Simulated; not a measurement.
# Where V_Cs puts its levels in the gap of CsH (Fm-3m)

Charge states of V_Cs in CsH (Fm-3m), set against the band edges. Model: a cell of 54 host atoms with 1 Cs taken out.

Calculated with an electronic-structure code; place-levels on HSE06 runs: charge-transition levels and formation energies with image-charge correction and potential alignment at the atomic sites.

Report form: the programs' logs are mostly left out.

In doubt: the hybrid run may have settled on a false gap or state (in some of the runs), so the values of those runs are not to be relied on; a hybrid run on one k-point (in some of the runs), which bears on gaps, levels and energies.

### 1. The starting structure

The cell holds 53 atoms: 26 Cs and 27 H. Its edges and angles: a = 13.257 Å, b = 13.257 Å, c = 13.257 Å, α = 60.0°, β = 60.0°, γ = 60.0°. It derives from CsH (space group Fm-3m). Nearest the centre at fractional (0.667, 0.667, 0.333): H28 at 3.12 Å, H32 at 3.12 Å, H44 at 3.12 Å, H34 at 3.12 Å, H50 at 3.12 Å, H46 at 3.12 Å, Cs35 at 4.42 Å, Cs47 at 4.42 Å.

Coordinates:

```xyz
53
Lattice="0.0000 9.3743 9.3743 9.3743 0.0000 9.3743 9.3743 9.3743 0.0000" Properties=species:S:1:pos:R:3 pbc="T T T"
Cs    0.0000    0.0000    0.0000
H     3.1248    3.1248    3.1248
Cs    3.1248    3.1248    0.0000
H     6.2495    6.2495    3.1248
Cs    6.2495    6.2495    0.0000
H     9.3743    9.3743    3.1248
Cs    3.1248    0.0000    3.1248
H     6.2495    3.1248    6.2495
Cs    6.2495    3.1248    3.1248
H     9.3743    6.2495    6.2495
Cs    9.3743    6.2495    3.1248
H    12.4991    9.3743    6.2495
Cs    6.2495    0.0000    6.2495
H     9.3743    3.1248    9.3743
Cs    9.3743    3.1248    6.2495
H    12.4991    6.2495    9.3743
Cs   12.4991    6.2495    6.2495
H    15.6238    9.3743    9.3743
Cs    0.0000    3.1248    3.1248
H     3.1248    6.2495    6.2495
Cs    3.1248    6.2495    3.1248
H     6.2495    9.3743    6.2495
Cs    6.2495    9.3743    3.1248
H     9.3743   12.4991    6.2495
Cs    3.1248    3.1248    6.2495
H     6.2495    6.2495    9.3743
Cs    6.2495    6.2495    6.2495
H     9.3743    9.3743    9.3743
Cs    9.3743    9.3743    6.2495
H    12.4991   12.4991    9.3743
Cs    6.2495    3.1248    9.3743
H     9.3743    6.2495   12.4991
Cs    9.3743    6.2495    9.3743
H    12.4991    9.3743   12.4991
Cs   12.4991    9.3743    9.3743
H    15.6238   12.4991   12.4991
Cs    0.0000    6.2495    6.2495
H     3.1248    9.3743    9.3743
Cs    3.1248    9.3743    6.2495
H     6.2495   12.4991    9.3743
Cs    6.2495   12.4991    6.2495
H     9.3743   15.6238    9.3743
Cs    3.1248    6.2495    9.3743
H     6.2495    9.3743   12.4991
Cs    6.2495    9.3743    9.3743
H     9.3743   12.4991   12.4991
Cs    9.3743   12.4991    9.3743
H    12.4991   15.6238   12.4991
Cs    6.2495    6.2495   12.4991
H     9.3743    9.3743   15.6238
H    12.4991   12.4991   15.6238
Cs   12.4991   12.4991   12.4991
H    15.6238   15.6238   15.6238
```

Screening for the image-charge correction: ε∞ = 3.30, ε0 = 9.67, from a response run on this crystal (DFPT, PBEsol) at that run's own cell.

The cell's shortest repeat is 13.3 Å.

### 2. Charge states

Levels follow from differences of total energies between charge states.

The cell holds 1 electron more than the neutral one, with a uniform background that keeps it neutral on the whole.

One of the inputs; charge, spin and start change from state to state.

File qm1.ideal/input.yaml:

```yaml
crystal:
  lattice:
    - [0.0, 3.12476527, 3.12476527]
    - [3.12476527, 0.0, 3.12476527]
    - [3.12476527, 3.12476527, 0.0]
  atoms:
    - { symbol: Cs, position: [0.0, 0.0, 0.0] }
    - { symbol: H, position: [0.5, 0.5, 0.5] }
  supercell: [3, 3, 3]
  defects: [{ vacancy: 50 }]
total_charge: -1
basis:
  ecutwfc: 420
  xc_grid: 2
hamiltonian:
  xc: pbesol
kpoints:
  mp_grid: { grid: [1, 1, 1] }
scf:
  occupations: { method: fermi_dirac, width: 0.01 }
  max_iter: 60
output:
  forces: true
  charged_corrections:
    epsilon: 3.3
    static_epsilon: 9.67
    defect_position: [0.666667, 0.666667, 0.333333]
  eigenvalues: true
checkpoint:
  write: "../qm1.ideal.run"
  compress: false
  write_wavefunctions: false
  write_every: 100000
```

Launch:

```
> dft run input.yaml --threads 4 --pin off --max-ram 9420MiB --backend cpu --events-out ev --progress --plain --runs-dir out
```

Exact exchange opens the gap and lessens the self-interaction that spreads bound carriers; this run is a single point, since a relaxation would cost many times more.

The run of this state that the levels use, under HSE06:

File qm1.hyb/input.yaml:

```yaml
crystal:
  checkpoint: "../qm1.relax.run"
  host: checkpoint
total_charge: -1
basis:
  ecutwfc: 420
  xc_grid: 2
hamiltonian:
  xc: hse06
kpoints:
  mp_grid: { grid: [1, 1, 1] }
scf:
  occupations: { method: fixed }
  max_iter: 60
output:
  forces: true
  charged_corrections:
    epsilon: 3.3
    static_epsilon: 9.67
    defect_position: [0.666667, 0.666667, 0.333333]
  eigenvalues: true
  eigenstates: { localisation: true }
  populations: true
checkpoint:
  read: "../qm1.relax.run"
  write: "../qm1.hyb.run"
  compress: false
  write_wavefunctions: false
  write_every: 100000
```

First single points under PBEsol at the zone centre alone; times on 4 threads of Arm Neoverse V1, shared host:

```
charge  moment (μB)  occupations    outcome   time
    −1            0  fermi-dirac  converged  9.2 s
     0            1  fermi-dirac  converged   22 s
```

Relaxations under PBEsol at the zone centre alone; times on 4 threads of Arm Neoverse V1, shared host:

```
charge  moment (μB)  occupations    outcome  steps  largest displacement against the far atoms (Å)     time
    −1            0        fixed  converged      4                                            0.25     28 s
     0            1        fixed  converged      5                                            0.31  2.3 min
```

Single points under HSE06 at the zone centre alone; times on 4 threads of Arm Neoverse V1, shared host:

```
charge  moment (μB)  occupations    outcome     time
    −1            0        fixed  converged  1.9 min
     0            1        fixed  converged  6.4 min
```

Distances (Å) from the ideal centre to the nearest atoms after relaxation with PBEsol:

```
charge  moment (μB)      1.      2.      3.      4.      5.      6.
    −1            0  H 3.37  H 3.37  H 3.37  H 3.38  H 3.38  H 3.38
     0            1  H 3.43  H 3.43  H 3.43  H 3.43  H 3.44  H 3.44
```

### 3. Placing the levels, PBEsol, the zone centre alone

File levels.ideal.yaml:

```yaml
host:
  run: host.ideal.run
states: [qm1.ideal.run, q0_M1.ideal.run]
chemical_potentials:
  Cs:
    energy: -5585.796162
    dataset: <sha256 of the dataset>
```

Launch:

```
> dft place-levels levels.ideal.yaml -- --threads 4 --pin off --max-ram 9420MiB
```

Wall time 0.09 s (4 threads of Arm Neoverse V1, shared host).

Under PBEsol the gap is 2.08 eV, (0/−1) 0.22 eV.

### 4. place-levels, PBEsol, the zone centre alone

levels.relax.yaml is levels.ideal.yaml with these lines changed:

```diff
-  run: host.ideal.run
-states: [qm1.ideal.run, q0_M1.ideal.run]
+  run: host.relax.run
+states: [qm1.relax.run, q0_M1.relax.run]
```

Launch:

```
> dft place-levels levels.relax.yaml -- --threads 4 --pin off --max-ram 9420MiB
```

Wall time 0.09 s (4 threads of Arm Neoverse V1, shared host).

Under PBEsol the gap is 2.08 eV, (0/−1) 0.00 (with band filling) eV.

### 5. Placing the levels, PBEsol, one point at (¼, ¼, ¼)

The energy is taken again at one point at (¼, ¼, ¼), on the same structure.

qm1.quarter/input.yaml, as its differences from qm1.hyb/input.yaml of step 2:

```diff
@@ -8,5 +8,5 @@
 hamiltonian:
-  xc: hse06
+  xc: pbesol
 kpoints:
-  mp_grid: { grid: [1, 1, 1] }
+  mp_grid: { grid: [1, 1, 1], shift: [0.25, 0.25, 0.25] }
 scf:
@@ -25,3 +25,3 @@
   read: "../qm1.relax.run"
-  write: "../qm1.hyb.run"
+  write: "../qm1.quarter.run"
   compress: false
```

Wall time 24 s (4 threads); peak memory 2 GiB; 91 s of CPU time.

levels.quarter.yaml is levels.relax.yaml with these lines changed:

```diff
-  run: host.relax.run
-states: [qm1.relax.run, q0_M1.relax.run]
+  run: host.quarter.run
+states: [qm1.quarter.run, q0_M1.quarter.run]
+geometry_from:
+  qm1.quarter.run: qm1.relax.run
+  q0_M1.quarter.run: q0_M1.relax.run
```

Launch:

```
> dft place-levels levels.quarter.yaml -- --threads 4 --pin off --max-ram 9420MiB
```

Under PBEsol the gap is 2.07 eV, (0/−1) 0.02 eV; the stage before (PBEsol, at other k-points) gave a gap of 2.08 eV and levels within 0.02 eV of these.

### 6. Levels against the band edges, PBEsol, a 2×2×2 shifted mesh

The energy is taken again at a 2×2×2 shifted mesh, on the same structure.

File qm1.mesh/input.yaml:

```yaml
crystal:
  checkpoint: "../qm1.relax.run"
  host: checkpoint
total_charge: -1
basis:
  ecutwfc: 420
  xc_grid: 2
hamiltonian:
  xc: pbesol
kpoints:
  mp_grid: { grid: [2, 2, 2], shift: [0.5, 0.5, 0.5] }
scf:
  occupations: { method: fixed }
  max_iter: 60
output:
  forces: true
  charged_corrections:
    epsilon: 3.3
    static_epsilon: 9.67
    defect_position: [0.666667, 0.666667, 0.333333]
  eigenvalues: true
checkpoint:
  read: "../qm1.relax.run"
  write: "../qm1.mesh.run"
  compress: false
  write_wavefunctions: false
  write_every: 100000
```

It took 89 s on 4 threads; peak memory 5.2 GiB; 5.8 min of CPU time.

levels.mesh.yaml is levels.quarter.yaml with these lines changed:

```diff
-  run: host.quarter.run
-states: [qm1.quarter.run, q0_M1.quarter.run]
+  run: host.mesh.run
+states: [qm1.mesh.run, q0_M1.mesh.run]
-  qm1.quarter.run: qm1.relax.run
-  q0_M1.quarter.run: q0_M1.relax.run
+  qm1.mesh.run: qm1.relax.run
+  q0_M1.mesh.run: q0_M1.relax.run
```

Launch:

```
> dft place-levels levels.mesh.yaml -- --threads 4 --pin off --max-ram 9420MiB
```

Under PBEsol the gap is 2.06 eV, (0/−1) 0.06 eV; the stage before (PBEsol, at other k-points) gave a gap of 2.07 eV and levels within 0.04 eV of these.

### 7. A changed set-up

In this try the input is made faulty on purpose, to show what that does.

A choice is tested by changing it alone.

levels.mesh.try.yaml is levels.mesh.yaml with these lines changed:

```diff
+epsilon: 3.3
+static_epsilon: 3.3
```

Launch:

```
> dft place-levels levels.mesh.try.yaml -- --threads 4 --pin off --max-ram 9420MiB
```

Run time: 0.14 s. Hardware: 4 threads of Arm Neoverse V1, shared host.

The change: the electronic dielectric constant for relaxed ions.

Levels in eV above the valence top; the changed ones are not the defect's:

```
           gap (eV)  (0/−1)
  changed      2.06    0.30
as set up      2.06    0.06
```

The largest shift is 0.24 eV.

### 8. place-levels, PBEsol, a 2×2×2 Γ-centred mesh

The energy is taken again at a 2×2×2 Γ-centred mesh, on the same structure.

qm1.mesh0/input.yaml, as its differences from qm1.mesh/input.yaml of step 6:

```diff
@@ -10,3 +10,3 @@
 kpoints:
-  mp_grid: { grid: [2, 2, 2], shift: [0.5, 0.5, 0.5] }
+  mp_grid: { grid: [2, 2, 2] }
 scf:
@@ -23,3 +23,3 @@
   read: "../qm1.relax.run"
-  write: "../qm1.mesh.run"
+  write: "../qm1.mesh0.run"
   compress: false
```

It took 93 s on 4 threads; peak memory 7.1 GiB; 6.1 min of CPU time.

File levels.mesh0.yaml:

```yaml
host:
  run: host.mesh0.run
states: [qm1.mesh0.run, q0_M1.mesh0.run]
geometry_from:
  qm1.mesh0.run: qm1.relax.run
  q0_M1.mesh0.run: q0_M1.relax.run
chemical_potentials:
  Cs:
    energy: -5585.796162
    dataset: <sha256 of the dataset>
```

Launch:

```
> dft place-levels levels.mesh0.yaml -- --threads 4 --pin off --max-ram 9420MiB
```

The job ended after 0.16 s (4 threads).

Under PBEsol the gap is 2.06 eV, (0/−1) 0.06 eV.

### 9. place-levels, HSE06

A charged cell interacts with its images and the background, and its potential has another zero than the host's. place-levels removes the first by a point-charge model, screened by the static dielectric constant since the ions have relaxed around the charge, and the second by comparing potentials at atoms far from the defect.

The host is a run of the defect-free crystal in the same cutoffs, grids and k-points, so that basis and sampling errors cancel in part in the differences. The host is run in a cell of 2 atoms on a matching mesh. Its band edges are searched through the zone by a band path, so the gap is smaller than, or equal to, that on the mesh. Chemical potentials are energies per atom of Cs (bcc), run with the same functional and cutoff.

File levels.hyb.yaml:

```yaml
host:
  run: host.hyb.run
states: [qm1.hyb.run, q0_M1.hyb.run]
geometry_from:
  qm1.hyb.run: qm1.relax.run
  q0_M1.hyb.run: q0_M1.relax.run
chemical_potentials:
  Cs:
    energy: -5675.705905
    dataset: <sha256 of the dataset>
```

Launch:

```
> dft place-levels levels.hyb.yaml -- --threads 4 --pin off --max-ram 9420MiB
```

It took 0.16 s on 4 threads.

Under HSE06 the gap is 3.20 eV, (0/−1) 0.00 (with band filling) eV; the stage before (PBEsol, at other k-points) gave a gap of 2.06 eV and levels within 0.06 eV of these.

Levels between the charges placed, in eV above the valence top:

```
       gap (eV)  (0/−1)
HSE06      3.20    0.00
```

Corrections by state:

```
charge  moment (μB)  image terms and alignment (eV)  band filling (eV)  ε used  over the lowest of its charge, as the program ranks them, band filling apart (eV)
     0          1.0                           0.000             -0.057       -                                                                              0.000
    −1          0.0                           0.462                  -    9.67                                                                              0.000
```

From the program's caveats on the states, each cut to its opening words:

- charge 0 (1 μB), −1: its only k-point is the zone centre, where a defect's energies can be off by tenths of an eV or more
- charge 0 (1 μB): a band-filling correction moves a carrier to the host's band edge, which changes its energy by -0.057 eV
- charge 0 (1 μB), −1: its alignment with the host at atomic sites is doubtful: the cell is too small to show whether the defect's potential has decayed: take a larger one
- charge 0 (1 μB): flagged: gap may close across zone
- charge 0 (1 μB): flagged: stability check not made
- charge −1: how wide its charge is, is not read beside other atoms or cores, and a band state would take no correction

Chemical potentials of the elements' reference phases, run alike. Formation energies (elemental references), with the Fermi level at the valence top and at the conduction bottom (gap 3.20 eV):

```
charge  at valence top (eV)  at conduction bottom (eV)  correction included (eV)
     0                 3.24                       3.24                     -0.06
    −1                 3.24                       0.04                      0.46
```

```
Fermi level (eV)  lowest formation energy (eV)
            0.00                          3.24
            0.29                          2.95
            0.58                          2.66
            0.87                          2.37
            1.16                          2.08
            1.45                          1.79
            1.74                          1.49
            2.03                          1.20
            2.32                          0.91
            2.62                          0.62
            2.91                          0.33
            3.20                          0.04
```

### 10. Another choice

The levels are placed again with one choice changed, to see how much they rest on it.

levels.hyb.try.yaml is levels.hyb.yaml with these lines changed:

```diff
+epsilon: 3.3
+static_epsilon: 3.3
```

Launch:

```
> dft place-levels levels.hyb.try.yaml -- --threads 4 --pin off --max-ram 9420MiB
```

Run time: 0.16 s. Hardware: 4 threads of Arm Neoverse V1, shared host.

The change: the electronic dielectric constant for relaxed ions.

Levels in eV above the valence top; the changed ones are not the defect's:

```
           gap (eV)  (0/−1)
  changed      3.20    0.18
as set up      3.20    0.00
```

The largest shift is 0.18 eV, band-filling terms included.

### 11. Cost and result

Levels between neighbouring charges, in eV above each run's own valence top:

```
                                               gap (eV)  (0/−1)  CPU time a state at this stage (restarts are quicker than cold starts)
     PBEsol on ideal sites, zone centre alone      2.08    0.22                                                                    61 s
      PBEsol, zone centre alone (relaxations)      2.08    0.00                                                                 5.4 min
                            PBEsol, (¼, ¼, ¼)      2.07    0.02                                                                 3.2 min
                   PBEsol, 2×2×2 shifted mesh      2.06    0.06                                                                 9.7 min
                 PBEsol, 2×2×2 Γ-centred mesh      2.06    0.06                                                                  10 min
HSE06 on PBEsol structures, zone centre alone      3.20    0.00                                                                  16 min
```

### 12. Results

| Item | Value |
| --- | --- |
| gap of the host | 3.20 eV (HSE06) |
| level (0/minus 1) | 0.00 eV above the valence top (-0.06 eV above the valence top without the band-filling term) |
| lowest of the charges placed, just above the valence top (0.02 eV) | −1 |
| lowest of the charges placed, just below the conduction bottom (0.02 eV) | −1 |
| lowest formation energy at mid-gap of the charges run, elemental references | 1.64 eV |

**Reading.** Of the charges placed (−1 and 0), −1 is the lowest from 0.02 eV above the valence top to 0.02 eV below the conduction bottom, a gap of 3.20 eV. Charges above 0 and below −1 were not placed, so these runs say nothing of levels that involve them. States placed: 0 at 1 μB; −1 at 0 μB. Other spin states or structures, where not listed, weren't placed. The program finds carriers beyond a band edge of the host and adds a band-filling term at charge 0 (-0.06 eV); steps to such a charge show no bound level, and a defect level inside a band would be read the same way. The program doubts the alignment of potentials for at least one state, a sign that the cell is small. Keep in mind: sampling at the zone centre alone can move energies of charged and open-shell states by tenths of an eV or more in cells of this size; spin–orbit coupling, which can matter with heavy atoms, is left out; the structures are those of PBEsol.

[Logs are printed without paths, hosts, clocks, repeated set-up lines and the standing remarks that a program may print on its own settings, such as how far it seeks lower states.]

[Hosts, paths, dates, database ids (printed as entryN), source tags and the programs' standing remarks are cut or masked in the printed files.]

[Where a table of states has a column of steps, it counts the stored structures, which are thinned; the runs took as many ionic steps or more.]

[A defect's name tells the site on which it was built; relaxed atoms can leave that site.]

[For some hosts the program warned that the k-mesh of the response run may be too coarse for force constants and the static dielectric constant; such warnings are not shown here.]
